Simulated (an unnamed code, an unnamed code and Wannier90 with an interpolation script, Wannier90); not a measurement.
# BaTiO3 (Pm-3m): quasiparticle bands by Wannier interpolation

Wanted: quasiparticle gap and band widths of BaTiO3 (Pm-3m) over the whole zone.

Calculated with the unnamed code; LDA, Wannier functions and G0W0, plane waves, PAW.

**Experimental background.**

- Gap 3.2 eV: optical gap from first-derivative diffuse reflectance spectrum; UV-vis diffuse reflectance; powder (“Influence of Rapid Heat Treatment on the Photocatalytic Activity and Stability of Barium Titanates Against a Broad Range of Pollutants”, 2024, pmc:11596716).

- Gap 3.28 eV: optical gap from first-derivative diffuse reflectance spectrum; UV-vis diffuse reflectance; powder (commercial cubic reference powder, crystallite size 31.8 nm) (“Influence of Rapid Heat Treatment on the Photocatalytic Activity and Stability of Barium Titanates Against a Broad Range of Pollutants”, 2024, pmc:11596716).

Most raw output is cut from this account.

**1. The structure**

The structure is cubic, space group Pm-3m (No. 221). Conventional cell: a = 4.006 Å, b = 4.006 Å, c = 4.006 Å, α = 90.00°, β = 90.00°, γ = 90.00°. Ba has 12 O at 2.83 Å nearest. Ti has 6 O at 2.00 Å nearest. Nearest to O lie 2 Ti at 2.00 Å and 4 Ba at 2.83 Å. Farther neighbours and most contacts between anions are not listed.

The cell and positions come from the Crystallography Open Database and are kept as given unless a step says otherwise. Spin-orbit coupling is left out unless a step names it. The default PAW set here is soft_2. Its files were made with PBE.

**2. LDA bands**

Levels along a band path, at the cheap level, show where the edges lie and whether the meshes to come will hold them.

This step: DFT, LDA, plane waves, PAW.

Contents of input.yaml:

```yaml
crystal:
  lattice:
    - [4.006, 0.0, 0.0]
    - [0.0, 4.006, 0.0]
    - [0.0, 0.0, 4.006]
  atoms:
    - { symbol: Ba, position: [0.5, 0.5, 0.5] }
    - { symbol: Ti, position: [0.0, 0.0, 0.0] }
    - { symbol: O, position: [0.5, 0.0, 0.0] }
    - { symbol: O, position: [0.0, 0.5, 0.0] }
    - { symbol: O, position: [0.0, 0.0, 0.5] }
kpoints:
  mp_grid: { grid: [4, 4, 4] }
  band_path:
    path:
      - [[0.0, 0.0, 0.0], [0.0, 0.5, 0.0], [0.5, 0.5, 0.0], [0.0, 0.0, 0.0], [0.5, 0.5, 0.5], [0.0, 0.5, 0.0]]
      - [[0.5, 0.5, 0.5], [0.5, 0.5, 0.0]]
    npoints: 10
hamiltonian:
  xc: lda
scf:
  occupations: { method: fermi_dirac, width: 0.02 }
  n_extra_bands: 34
output:
  eigenvalues: true
  fatbands: true
  write_density: true
  write_potential: true
  elf: true
  volumetric_format: npy
```

Run with:

```
$ dft run input.yaml --threads 8 --pin off --max-ram 18432MiB --backend cpu --events-out ev --progress --plain --runs-dir out
```

Run time: 1.5 s. Hardware: 8 threads of Arm Neoverse V2, shared host; peak memory 0.47 GiB.

This step gave:

```yaml
filled_bands: 20
gap: 1.702 eV
valence_top_at: R
conduction_bottom_at: Γ
least_direct_gap: 1.807 eV
```

The gap is indirect, with the least direct gap 0.10 eV higher.

Electronic bands along the path, in eV, zero at the top of the highest nominally filled band:

```
    point  band 17  band 18  band 19  band 20  band 21  band 22  band 23  band 24
        Γ    -1.12    -0.10    -0.10    -0.10     1.70     1.70     1.70     3.97
  halfway    -1.55    -1.21    -0.44    -0.44     1.77     2.68     2.68     3.97
        X    -1.84    -1.84    -0.68    -0.68     1.83     3.47     3.47     3.97
  halfway    -1.36    -1.28    -1.08    -0.48     2.73     3.48     3.60     4.63
        M    -1.71    -0.83    -0.83    -0.05     3.49     3.49     3.90     4.82
  halfway    -1.48    -1.01    -0.93    -0.45     2.63     2.78     3.02     4.53
        Γ    -1.12    -0.10    -0.10    -0.10     1.70     1.70     1.70     3.97
  halfway    -2.33    -0.69    -0.69    -0.59     3.13     3.15     3.15     5.94
        R    -2.35     0.00     0.00     0.00     4.16     4.16     4.16     6.77
  halfway    -2.15    -0.89    -0.58    -0.49     3.25     3.68     3.71     5.90
        X    -1.84    -1.84    -0.68    -0.68     1.83     3.47     3.47     3.97
jump to R    -2.35     0.00     0.00     0.00     4.16     4.16     4.16     6.77
  halfway    -2.45    -0.51    -0.51    -0.02     3.80     3.80     4.03     6.23
        M    -1.71    -0.83    -0.83    -0.05     3.49     3.49     3.90     4.82
```

ELF in the ac plane at fractional y = 0.000, with atoms of Ti and O within 0.2 Å of it. It is the smooth field of the valence electrons, not physical close to the nuclei.

Values, 14 rows by 14 columns, each cell a mean:
```
0.26 0.51 0.52 0.21 0.58 0.80 0.65 0.54 0.74 0.80 0.36 0.27 0.61 0.43
0.62 0.60 0.33 0.13 0.50 0.77 0.81 0.79 0.81 0.74 0.30 0.15 0.47 0.61
0.32 0.24 0.10 0.08 0.28 0.55 0.72 0.74 0.67 0.49 0.16 0.08 0.15 0.27
0.38 0.35 0.25 0.14 0.11 0.23 0.41 0.45 0.35 0.19 0.10 0.16 0.30 0.36
0.80 0.79 0.67 0.40 0.11 0.06 0.08 0.09 0.06 0.06 0.19 0.49 0.74 0.80
0.67 0.77 0.79 0.60 0.19 0.05 0.03 0.03 0.03 0.06 0.35 0.67 0.81 0.74
0.33 0.64 0.81 0.69 0.28 0.06 0.02 0.01 0.03 0.09 0.45 0.74 0.79 0.54
0.51 0.71 0.81 0.66 0.24 0.06 0.02 0.02 0.03 0.08 0.41 0.72 0.81 0.65
0.80 0.80 0.72 0.47 0.12 0.05 0.06 0.06 0.05 0.06 0.23 0.55 0.77 0.80
0.59 0.56 0.43 0.22 0.09 0.12 0.24 0.28 0.19 0.11 0.11 0.28 0.50 0.58
0.24 0.19 0.10 0.08 0.22 0.47 0.66 0.69 0.60 0.40 0.14 0.08 0.13 0.21
0.58 0.49 0.21 0.10 0.43 0.72 0.81 0.81 0.79 0.67 0.25 0.10 0.33 0.52
0.39 0.57 0.49 0.19 0.56 0.80 0.71 0.64 0.77 0.79 0.35 0.24 0.60 0.51
0.06 0.39 0.58 0.24 0.59 0.80 0.51 0.33 0.67 0.80 0.38 0.32 0.62 0.26
```
Columns run along a (4.0 Å), rows up along c (4.0 Å). Atoms in or near the plane, at fractional coordinates: Ti at (0.00, 0.00), O at (0.50, 0.00), O at (0.00, 0.50).

Valence density in the ac plane at fractional y = 0.000, with atoms of Ti and O within 0.2 Å of it. It is the smooth field of the valence electrons, not physical close to the nuclei.

Values in e/Å³, 14 rows by 14 columns, each cell a mean:
```
8.7 6.7 2.4 0.7 0.8 2.1 5.0 6.0 3.9 1.7 0.6 0.9 4.0 7.5
5.0 3.5 1.1 0.4 0.5 1.1 2.4 2.9 1.9 0.9 0.4 0.5 1.8 4.0
1.1 0.8 0.3 0.2 0.2 0.4 0.6 0.7 0.5 0.3 0.2 0.2 0.5 0.9
0.7 0.6 0.3 0.2 0.1 0.2 0.2 0.2 0.2 0.2 0.1 0.2 0.4 0.6
2.1 1.5 0.6 0.3 0.1 0.1 0.1 0.1 0.1 0.1 0.2 0.3 0.9 1.7
4.9 3.4 1.1 0.4 0.1 0.1 0.1 0.0 0.1 0.1 0.2 0.5 1.9 3.9
7.2 5.2 1.7 0.5 0.1 0.1 0.0 0.0 0.0 0.1 0.2 0.7 2.9 6.0
6.2 4.4 1.4 0.5 0.1 0.1 0.0 0.0 0.1 0.1 0.2 0.6 2.4 5.0
2.6 1.8 0.7 0.3 0.1 0.1 0.1 0.1 0.1 0.1 0.2 0.4 1.1 2.1
1.0 0.8 0.4 0.2 0.1 0.1 0.1 0.1 0.1 0.1 0.1 0.2 0.5 0.8
0.9 0.6 0.3 0.2 0.2 0.3 0.5 0.5 0.4 0.3 0.2 0.2 0.4 0.7
3.0 2.0 0.6 0.3 0.4 0.7 1.4 1.7 1.1 0.6 0.3 0.3 1.1 2.4
8.0 6.0 2.0 0.6 0.8 1.8 4.4 5.2 3.4 1.5 0.6 0.8 3.5 6.7
9.7 8.0 3.0 0.9 1.0 2.6 6.2 7.2 4.9 2.1 0.7 1.1 5.0 8.7
```
Columns run along a (4.0 Å), rows up along c (4.0 Å). Atoms in or near the plane, at fractional coordinates: Ti at (0.00, 0.00), O at (0.50, 0.00), O at (0.00, 0.50).

**3. Overlaps and projections on 8×8×8**

This step: overlaps and projections of LDA states for Wannier90, plane waves, PAW.

input.yaml, the sections that differ from step 2:

```yaml
kpoints:
  mp_grid: { grid: [4, 4, 4] }
scf:
  occupations: { method: fixed }
  n_extra_bands: 34
output:
  wannier:
    kmesh: [8, 8, 8]
    projections: [{ species: O, l: p, shell: 2 }, { species: Ti, l: d, shell: 3 }]
    minimise: false
    seedname: w
    disentanglement: { window: [5.24, 18.59], frozen_window: [5.24, 13.79] }
# crystal, hamiltonian: as in step 2
```

It took 3.8 s on 8 threads; peak memory 0.94 GiB.

**4. Wannier functions by Wannier90 (O:2p Ti:3d) on 8×8×8**

Localised functions give a small Hamiltonian that interpolates between mesh points at no cost.

This step: maximally localised Wannier functions from the overlaps of LDA states (plane waves, PAW).

Contents of w.win:

```
num_iter = 1200
conv_tol = 1.0e-8
conv_window = 5
dis_num_iter = 4000
dis_conv_tol = 1.0e-8
dis_mix_ratio = 0.7
write_hr = true
use_ws_distance = false
num_print_cycles = 50
! dft wannier90 interface
! projections by site (counted from 0) and shell: 2 2P, 3 2P, 4 2P, 1 3D
! states of the run's bands (counted from 1): 1-31
num_bands = 31
num_wann  = 14
dis_win_min = 5.24
dis_win_max = 18.59
dis_froz_min = 5.24
dis_froz_max = 13.79
guiding_centres = true

begin unit_cell_cart
Ang
                    4.006                      0.0                      0.0
                      0.0                    4.006                      0.0
                      0.0                      0.0                    4.006
end unit_cell_cart

begin atoms_frac
Ba                       0.5                      0.5                      0.5
Ti                       0.0                      0.0                      0.0
O                        0.5                      0.0                      0.0
O                        0.0                      0.5                      0.0
O                        0.0                      0.0                      0.5
end atoms_frac

mp_grid = 8 8 8

[... the mesh's points ...]
```

Run with:

```
$ OMP_NUM_THREADS=1 mpirun -n 8 wannier90.x w > wannier90.x.log
```

Numbers from this step:

```
gauge-invariant spread     : 14.60 Å²
diagonal spread            : 0 Å²
off-diagonal spread        : 0.2831 Å²
total spread               : 14.88 Å²
disentanglement steps      : 127
r.m.s. interpolation error : 1.57e-4 eV
r.m.s. error near the gap  : 1.55e-4 eV
```

Near the gap the model misses directly solved bands by 0.2 meV r.m.s. and by 1 meV at most in the window tested. This tests the starting bands, not the corrections carried with them.

Wannier functions, by row:

```
function  x (Å)  y (Å)  z (Å)  spread (Å²)  nearest atom  distance (Å)
       1  2.003      0      0        1.332            O3             0
       2  2.003      0      0        0.815            O3             0
       3  2.003      0      0        1.332            O3             0
       4      0  2.003      0        1.332            O4             0
       5      0  2.003      0        1.332            O4             0
       6      0  2.003      0        0.815            O4             0
       7      0      0  2.003        0.815            O5             0
       8      0      0  2.003        1.332            O5             0
       9      0      0  2.003        1.332            O5             0
      10      0      0      0        0.718           Ti2             0
      11      0      0      0        1.003           Ti2             0
      12      0      0      0        1.003           Ti2             0
      13      0      0      0        0.718           Ti2             0
      14      0      0      0        1.003           Ti2             0
```

Frozen up to 3.90 eV; above it the model need not follow the bands. The electronic bands at the labelled points (eV, zero at the valence-band top):

```
    point  band 17  band 18  band 19  band 20  band 21  band 22  band 23  band 24
        Γ    -1.12    -0.10    -0.10    -0.10     1.70     1.70     1.70     3.97
  halfway    -1.55    -1.21    -0.44    -0.44     1.77     2.68     2.68     3.97
        X    -1.84    -1.84    -0.68    -0.68     1.83     3.47     3.47     3.97
  halfway    -1.36    -1.28    -1.08    -0.48     2.73     3.48     3.60     4.64
        M    -1.71    -0.83    -0.83    -0.05     3.49     3.49     3.91     4.86
  halfway    -1.48    -1.01    -0.93    -0.45     2.63     2.78     3.02     4.53
        Γ    -1.12    -0.10    -0.10    -0.10     1.70     1.70     1.70     3.97
  halfway    -2.33    -0.69    -0.69    -0.59     3.13     3.15     3.15     5.94
        R    -2.35     0.00     0.00     0.00     4.16     4.16     4.16     7.71
  halfway    -2.15    -0.89    -0.58    -0.49     3.25     3.68     3.71     5.91
        X    -1.84    -1.84    -0.68    -0.68     1.83     3.47     3.47     3.97
jump to R    -2.35     0.00     0.00     0.00     4.16     4.16     4.16     7.71
  halfway    -2.45    -0.51    -0.51    -0.02     3.80     3.80     4.03     6.39
        M    -1.71    -0.83    -0.83    -0.05     3.49     3.49     3.91     4.86
```

The same for Kohn-Sham, solved directly:

```
point  band 17  band 18  band 19  band 20  band 21  band 22  band 23  band 24
    Γ    -1.12    -0.10    -0.10    -0.10     1.70     1.70     1.70     3.97
    X    -1.84    -1.84    -0.68    -0.68     1.83     3.47     3.47     3.97
    M    -1.71    -0.83    -0.83    -0.05     3.49     3.49     3.90     4.82
    Γ    -1.12    -0.10    -0.10    -0.10     1.70     1.70     1.70     3.97
    R    -2.35     0.00     0.00     0.00     4.16     4.16     4.16     6.77
    X    -1.84    -1.84    -0.68    -0.68     1.83     3.47     3.47     3.97
    R    -2.35     0.00     0.00     0.00     4.16     4.16     4.16     6.77
    M    -1.71    -0.83    -0.83    -0.05     3.49     3.49     3.90     4.82
```

**5. G0W0 at every point of the mesh: 4×4×4 mesh, 268 empty bands, screening to 150 eV**

Now the one-shot GW correction: screening in the RPA, then the self-energy of the levels asked for.

This step: G0W0 on LDA, plane waves, PAW.

input.yaml, the sections that differ from step 3:

```yaml
scf:
  occupations: { method: fixed }
gw:
  n_empty_bands: 268
  ecut_chi: 150.0
  qp_bands: [v9, c3]
  screening: { model: contour_deformation }
# crystal, kpoints, hamiltonian: as in step 3
# output: removed
```

Run with:

```
$ dft run input.yaml --threads 8 --pin off --max-ram 18432MiB --backend cpu --events-out ev --progress --plain --runs-dir out
```

The job ended after 33 s (8 threads; peak memory 1.3 GiB; 4 min of CPU time).

Numbers from this step:

```yaml
bands_summed: 288
rpa_eps_infinity_on_this_mesh_eigenvalues: 7.272, 7.272, 7.272
plane_waves_in_the_screening_matrix: 257
q_points_in_the_mesh: 64
g0w0_gap_on_the_mesh: 3.221 eV
k_of_the_valence_top: -0.5, -0.5, -0.5
k_of_the_conduction_bottom: 0, 0, 0
starting_gap_on_the_mesh: 1.702 eV
z_at_the_valence_top: 0.7045
z_at_the_conduction_bottom: 0.7265
least_direct_g0w0_gap_on_the_computed_points: 3.334 eV
```

The gap on the mesh goes from 1.70 eV to 3.22 eV, a correction of +1.52 eV. Between the two edge states, bare exchange in place of the xc potential would open the gap by 12.86 eV, and correlation takes back 11.34 eV.

**6. Interpolating the corrections**

A script adds the corrections, carried to the Wannier functions and back, to the LDA levels, along the path and on a 13×13×13 mesh.

```
G0W0 gap over the zone     : 3.221 eV
valence top at             : R
conduction bottom at       : Γ
starting gap over the zone : 1.702 eV
least direct G0W0 gap      : 3.334 eV
G0W0 gap on the mesh       : 3.221 eV
valence width, start       : 4.499 eV
valence width, G0W0        : 4.609 eV
gap by a rigid shift       : 3.221 eV
```

Levels solved directly plus the interpolated quasiparticle correction. Limits: finite bands, cutoff and mesh; no spin-orbit coupling; coarse k mesh. Quasiparticle bands along the path, in eV, zero at the valence-band top of each set:

```
    point  band 17  band 18  band 19  band 20  band 21
        Γ    -1.17    -0.11    -0.11    -0.11     3.22
  halfway    -1.58    -1.24    -0.45    -0.45     3.30
        X    -1.79    -1.79    -0.72    -0.72     3.39
  halfway    -1.43    -1.31    -1.13    -0.51     4.23
        M    -1.84    -0.91    -0.91    -0.06     4.97
  halfway    -1.52    -1.06    -0.91    -0.48     4.12
        Γ    -1.17    -0.11    -0.11    -0.11     3.22
  halfway    -2.33    -0.71    -0.71    -0.62     4.62
        R    -2.36     0.00     0.00     0.00     5.61
  halfway    -2.14    -0.92    -0.62    -0.51     4.72
        X    -1.79    -1.79    -0.72    -0.72     3.39
jump to R    -2.36     0.00     0.00     0.00     5.61
  halfway    -2.43    -0.55    -0.55    -0.03     5.26
        M    -1.84    -0.91    -0.91    -0.06     4.97
```

The same for LDA:

```
point  band 17  band 18  band 19  band 20  band 21
    Γ    -1.12    -0.10    -0.10    -0.10     1.70
    X    -1.84    -1.84    -0.68    -0.68     1.83
    M    -1.71    -0.83    -0.83    -0.05     3.49
    Γ    -1.12    -0.10    -0.10    -0.10     1.70
    R    -2.35     0.00     0.00     0.00     4.16
    X    -1.84    -1.84    -0.68    -0.68     1.83
    R    -2.35     0.00     0.00     0.00     4.16
    M    -1.71    -0.83    -0.83    -0.05     3.49
```

Minima of the lowest conduction band, from levels solved directly at the displaced points, plus the interpolated correction; masses are left empty at degenerate points, on flat bands and where the interpolated correction rules the curvature; G0W0 masses are rough. Conduction valleys, by row:

```
point  k (reciprocal lattice)  valleys in the zone  G0W0 level above the valence top (eV)  LDA level above the valence top (eV)  G0W0 principal masses (m_e)  LDA principal masses (m_e)
    Γ       0.000 0.000 0.000                    1                                  3.221                                 1.702                            -                           -
```

[end of part 1 of 2]

[Paths, hosts, dates, memory and timing lines, banners, echoed tables and standing remarks are left out of the program output.]

[Logs are printed without paths, hosts, clocks, repeated set-up lines and the standing remarks that a program may print on its own settings, such as how far it seeks lower states.]

[Runs of the session that timed out or met a known fault of the program may be left out.]

[Hosts, paths, dates, database ids (printed as entryN), source tags and the programs' standing remarks are cut or masked in the printed files.]
